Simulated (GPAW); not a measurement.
# The Mg K excitation threshold of MgSe (F-43m) under uniform strain

For each volume the threshold was computed as E(hole) − E(ground) plus the lowest empty eigenvalue of the hole cell (GPAW, LDA, 8-atom cell, total energies on 3×3×3 k points, the eigenvalue on 4×4×4, hole spin-paired). The values are raw, 13 eV above the value with the free atom's term for the hole's spin taken off; only their change is used. The threshold is the spectrum's zero, where absorption may be weak, not the visible edge.

| volume | ln(V/V₀) | threshold (eV) |
| --- | --- | --- |
| V × 0.91 | -0.09431 | 1308.396 |
| V × 0.97 | -0.03046 | ? |
| V × 1 | +0.00000 | 1308.284 |
| V × 1.03 | +0.02956 | 1308.255 |

Fit a straight line in ln(V/V₀), give its slope, and predict the threshold at V × 0.97.

The means of the given rows are x̄ = -0.02158 and Ē = 1308.312 eV. Σ(x − x̄)(E − Ē) = -0.009629 and Σ(x − x̄)² = 0.008371, so the slope is -1.15 eV, and the line passes the given rows within 0.003 eV. At x = -0.03046 it gives 1308.312 + (-1.15) × (-0.00888) = 1308.322 eV. The run gives 1308.317 eV, a miss of +0.005 eV over a total move of -0.141 eV. The slope is the clamped-ion volume deformation potential of the lowest empty level of the hole cell on this mesh (the hole may pull it below the band edge) against the Mg 1s level, with the hole's relaxation included: the threshold falls by 0.012 eV for 1 % of expansion. The charged cell's image error also scales with the cell's size and isn't taken out.

Wall times in the study that this comes from, which may hold more runs than are used here (GPAW, LDA, MgSe, cutoff 430 eV), all on 2 MPI ranks of Arm Neoverse V1, shared host:

| run | atoms | k-mesh | spectrum's k-mesh | empty bands | core hole | wall time |
| --- | --- | --- | --- | --- | --- | --- |
| SCF | 2 | 7×7×7 | – | – | – | 6.5 s |
| core-level spectrum | 8 | 3×3×3 | 4×4×4 | 127 | FCH | 1.7 min |
| core-level spectrum | 8 | 3×3×3 | 4×4×4 | 116 | FCH | 84 s |
| core-level spectrum | 8 | 3×3×3 | 4×4×4 | 124 | FCH | 1.7 min |
| core-level spectrum | 8 | 3×3×3 | 4×4×4 | 131 | FCH | 1.8 min |

[Hosts, paths, dates, database ids (printed as entryN), source tags and the programs' standing remarks are cut or masked in the printed files.]

[Lists of maxima count a maximum above −3 eV only where it reaches 4 % of the highest in the window and stands out from its surroundings by 2 % of it (1.5 % where it reaches 55 %); shoulders and weaker maxima are passed over, and of the rest the first, up to two pre-edge ones and the few strongest are named.]
